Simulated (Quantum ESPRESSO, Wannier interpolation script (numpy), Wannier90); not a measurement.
# Strain and the Hall conductivities of Mo, part 2 of 2

How sensitive is the Hall response of Mo to the lattice?

Quantum ESPRESSO and Wannier90; PBE, plane waves, spinors with spin–orbit coupling; Wannier interpolation.

So far. Step 6 (Berry-phase sums): On the meshes from coarse to fine the spin Hall component z:xy at 300 K reads -266, -267 and -268 (hbar/e) S/cm. The last step changes it by under 1 %, so at the Fermi energy the sum has settled for this model. Step 7 (The state with spin–orbit coupling, Quantum ESPRESSO): The run, held to time reversal, converged; its Fermi energy lies at 21.45 eV on this program's zero.

## 9. Sums over the zone

Level of this step: Wannier interpolation of PBE plane-wave DFT on spinors with spin-orbit coupling, PseudoDojo norm-conserving fully relativistic potentials; rigid bands, intrinsic parts (Wannier interpolation script (numpy)).

The same sums are made on Wannier90's model.

The input, berry.in:

```
seed = w
model = wannier90
reduce_mesh = true
fermi_energy = 21.45371
temperature = 300
threads = 4
electrons = 6
meshes = 30 30 30  60 60 60  96 96 96
outer_window = 14.02 62.26
frozen_window = 14.02 24.45
l_leaves_out = 2  # p shells of the metals
broadening = 0.05
```

The run is started by

```console
$ python berry.py berry.in
```

The log of the run:

```text
Wannier interpolation of Berry-phase quantities

 bands 38, functions 18, k-points 216 (6 6 6), neighbours 12
 states in the outer window: 32 to 36; frozen: 4 to 12
 subspace: Omega_I = 16.5045 A^2 [...]; least singular value of the projections 4.89e-02; [...]; share on the trial orbitals 0.9786
 total spread 19.6934 A^2
   n      centre (A)                     spread (A^2)
   1    0.0000   -0.8306    0.0005     1.1586
   2    0.8306    0.0000    0.0000     1.1587
   3   -0.0002    0.0007    0.7806     1.2450
   4    0.0000    0.0000    0.7806     1.2451
   5   -0.8306    0.0000   -0.0002     1.1585
   6   -0.8306    0.0000    0.0000     1.1584
[...]
sums are averaged over 32 operations of the point group (16 with time reversal)
 Fermi level of the model for 6 electrons at 300 K: 21.4634 eV (+10 meV from the typed one)
 model ready after 3 s

 anomalous Hall conductivity at the Fermi level (S/cm)
   mesh            T = 0: yz          zx          xy    |  T: yz          zx          xy       seconds   points summed
   30   30   30          0.0         0.0         0.0  |         0.0         0.0         0.0       3.6     27000
   60   60   60          0.0         0.0         0.0  |         0.0         0.0         0.0       2.9     22032
   96   96   96          0.0         0.0         0.0  |         0.0         0.0         0.0       9.6     75384
 mesh 30 30 30: spin Hall z:xy x:yz y:zx    -282.3    -305.8    -306.5; orbital    4547.3    4405.8    4876.5; Nernst   0.000   0.000   0.000
 mesh 60 60 60: spin Hall z:xy x:yz y:zx    -289.8    -317.2    -325.4; orbital    4547.0    4382.3    4870.3; Nernst   0.000   0.000   0.000
 mesh 96 96 96: spin Hall z:xy x:yz y:zx    -292.5    -317.6    -330.7; orbital    4562.2    4386.3    4861.0; Nernst   0.000   0.000   0.000
 largest part removed by the averaging on the shifted mesh 30 30 30 (noise of model and mesh): ahc 0, shc 18, ohc 86

 at the Fermi level, T = 300 K: states below 6.000, density of states 0.649 /eV a cell
[...]
plasma energies xx yy zz (eV):    8.339    8.339    8.712
[...]
spin Hall conductivity ((hbar/e) S/cm); rows current, columns field
   x         0.0        0.0        0.0
             0.0        0.0     -317.6
             0.0      330.7        0.0
   y         0.0        0.0      317.6
             0.0        0.0        0.0
          -330.7        0.0        0.0
   z         0.0     -292.5        0.0
           292.5        0.0        0.0
             0.0        0.0        0.0
 orbital (atom-centred) Hall conductivity ((hbar/e) S/cm); rows current, columns field
   x         0.0        0.0        0.0
             0.0        0.0     4386.3
             0.0    -4861.0        0.0
   y         0.0        0.0    -4386.3
             0.0        0.0        0.0
          4861.0        0.0        0.0
   z         0.0     4562.2        0.0
         -4562.2        0.0        0.0
             0.0        0.0        0.0
[...]
done after 19 s
```

Wall time 20 s (4 threads of Arm Neoverse V2, shared host); peak memory 0.33 GiB; 71 s of CPU time.

The model follows the run's bands within 1.5 eV of the Fermi energy to 14 meV r.m.s. and 50 meV at worst, inside the 50 and 400 meV that were set as limits.

On the meshes from coarse to fine the spin Hall component z:xy at 300 K reads -282, -290 and -292 (hbar/e) S/cm. The last step changes it by under 1 %, so at the Fermi energy the sum has settled for this model.

## 10. The other members

The remaining members follow the same steps, on meshes that follow the cell. Their meshes and the values on the three meshes of the zone sum are listed; a run whose values don't stand shows the reason.

| run | SCF mesh | Wannier mesh | finest sum | spin Hall value on the three meshes |
| --- | --- | --- | --- | --- |
| axial strain -0.030 | 9×9×9 | 6×6×6 | 96×96×96 | -284, -281, -279 |
| axial strain -0.020 | 9×9×9 | 6×6×6 | 96×96×96 | -278, -271, -272 |
| axial strain -0.010 | 9×9×9 | 6×6×6 | 96×96×96 | -261, -271, -267 |
| axial strain +0.010 | 9×9×9 | 6×6×6 | 96×96×96 | -282, -270, -273 |
| axial strain +0.020 | 9×9×9 | 6×6×6 | 96×96×96 | -280, -283, -280 |
| axial strain +0.030 | 9×9×9 | 6×6×6 | 96×96×96 | -283, -292, -292 |
| axial strain +0.040 | 9×9×9 | 6×6×6 | 96×96×96 | -309, -305, -308 |

## 11. Side by side

| run | spin Hall conductivity ((hbar/e) S/cm) | miss along the path near the Fermi energy, r.m.s. (eV) |
| --- | --- | --- |
| unstrained | -268 | 0.0131 |
| axial strain -0.040 | -292 | 0.0136 |
| axial strain -0.030 | -279 | 0.0139 |
| axial strain -0.020 | -272 | 0.0126 |
| axial strain -0.010 | -267 | 0.0137 |
| axial strain +0.010 | -273 | 0.0136 |
| axial strain +0.020 | -280 | 0.012 |
| axial strain +0.030 | -292 | 0.016 |
| axial strain +0.040 | -308 | 0.0178 |

The runs together, line z:xy. Spin Hall conductivity, z:xy against shift of the Fermi energy, zero at the neutral filling; values in (hbar/e) S/cm:

| shift of the Fermi energy (eV) | unstrained | axial strain -0.040 | axial strain -0.030 | axial strain -0.020 | axial strain -0.010 | axial strain +0.010 |
| --- | --- | --- | --- | --- | --- | --- |
| -1.4 | -333 | -459 | -487 | -481 | -446 | -230 |
| -1.2 | -365 | -599 | -645 | -573 | -447 | -331 |
| -1.0 | -403 | -566 | -493 | -447 | -419 | -396 |
| -0.8 | -366 | -412 | -390 | -378 | -372 | -358 |
| -0.6 | -340 | -360 | -351 | -346 | -344 | -332 |
| -0.4 | -304 | -316 | -309 | -305 | -304 | -301 |
| -0.2 | -283 | -296 | -287 | -282 | -280 | -286 |
| 0.0 | -268 | -292 | -279 | -271 | -267 | -273 |
| 0.2 | -254 | -285 | -269 | -261 | -254 | -255 |
| 0.4 | -234 | -268 | -250 | -241 | -235 | -232 |
| 0.6 | -221 | -254 | -229 | -223 | -221 | -217 |
| 0.8 | -212 | -251 | -220 | -206 | -209 | -207 |
| 1.0 | -203 | -300 | -216 | -198 | -199 | -190 |
| 1.2 | -176 | -199 | -239 | -162 | -140 | -178 |
| 1.4 | 78.4 | -38.7 | -14.7 | -29.0 | 48.7 | 125 |

The three components z:xy, x:yz and y:zx, in (ħ/e) S/cm:

| run | z:xy | x:yz | y:zx |
| --- | --- | --- | --- |
| unstrained | -268 | -268 | -268 |
| axial strain -0.040 | -292 | -318 | -331 |
| axial strain -0.030 | -279 | -292 | -302 |
| axial strain -0.020 | -272 | -278 | -284 |
| axial strain -0.010 | -267 | -270 | -271 |
| axial strain +0.010 | -273 | -264 | -271 |
| axial strain +0.020 | -280 | -266 | -281 |
| axial strain +0.030 | -292 | -268 | -291 |
| axial strain +0.040 | -308 | -274 | -305 |

## 12. A fit, tried on a run left out

If no state crosses the Fermi energy abruptly, the value should move smoothly with the strain ε, and a parabola σ = c0 + c1 ε + c2 ε² should hold the slope and its change. Runs flagged as in doubt, or whose last mesh step exceeds 10 %, are not used. The run “axial strain +0.030” is left out of the fit.

| ε | computed ((hbar/e) S/cm) | fit | residual |
| --- | --- | --- | --- |
| -0.040 | -292 | -291 | -1 |
| -0.030 | -279 | -280 | 1 |
| -0.020 | -272 | -272 | 0 |
| -0.010 | -267 | -268 | 1 |
| 0.000 | -268 | -268 | 0 |
| 0.010 | -273 | -272 | -1 |
| 0.020 | -280 | -280 | 0 |
| 0.040 | -308 | -308 | 0 |

Least squares gives c0 = -267.9, c1 = -209.2 and c2 = -19940 (hbar/e) S/cm, with an r.m.s. residual of 0.55. At ε = 0.030 the fit gives (-267.9) + (-209.2) × (0.030) + (-19940) × (0.030)² = -292, and the run left out has -292.

## 13. Outcome

```
spin Hall conductivity z:xy, unstrained          : -268 (hbar/e) S/cm
spin Hall conductivity z:xy, axial strain -0.040 : -292 (hbar/e) S/cm
spin Hall conductivity z:xy, axial strain -0.030 : -279 (hbar/e) S/cm
spin Hall conductivity z:xy, axial strain -0.020 : -272 (hbar/e) S/cm
spin Hall conductivity z:xy, axial strain -0.010 : -267 (hbar/e) S/cm
spin Hall conductivity z:xy, axial strain +0.010 : -273 (hbar/e) S/cm
spin Hall conductivity z:xy, axial strain +0.020 : -280 (hbar/e) S/cm
spin Hall conductivity z:xy, axial strain +0.030 : -292 (hbar/e) S/cm
spin Hall conductivity z:xy, axial strain +0.040 : -308 (hbar/e) S/cm
```

The component that moves most, y:zx, spans -331 to -268 (ħ/e) S/cm over the 9 runs whose values stand, and z:xy spans -308 to -267. The fit misses the run left out by 0 (hbar/e) S/cm, against a spread of 41 over the series. All runs share the errors of the recipe, which such a test can't show. Axial strain changes the main axis by the stated share at fixed volume. Only the intrinsic part is computed; wherever there are carriers, scattering adds side-jump and skew parts of either sign.

[Logs and program files are shortened in this print: banners, set-up blocks, solver, clock and traceback lines can be left out without a mark of their own.]

[Logs are printed without paths, hosts, clocks, repeated set-up lines and the standing remarks that a program may print on its own settings, such as how far it seeks lower states.]

[Hosts, paths, dates, database ids (printed as entryN), source tags and the programs' standing remarks are cut or masked in the printed files.]

[Where a cell is said to come from a database of computed structures, the database is the Materials Project.]

[Lattice constants of own cells that a recipe calls measured were typed without a cited source.]

[This study's Quantum ESPRESSO runs used version 7.5.]
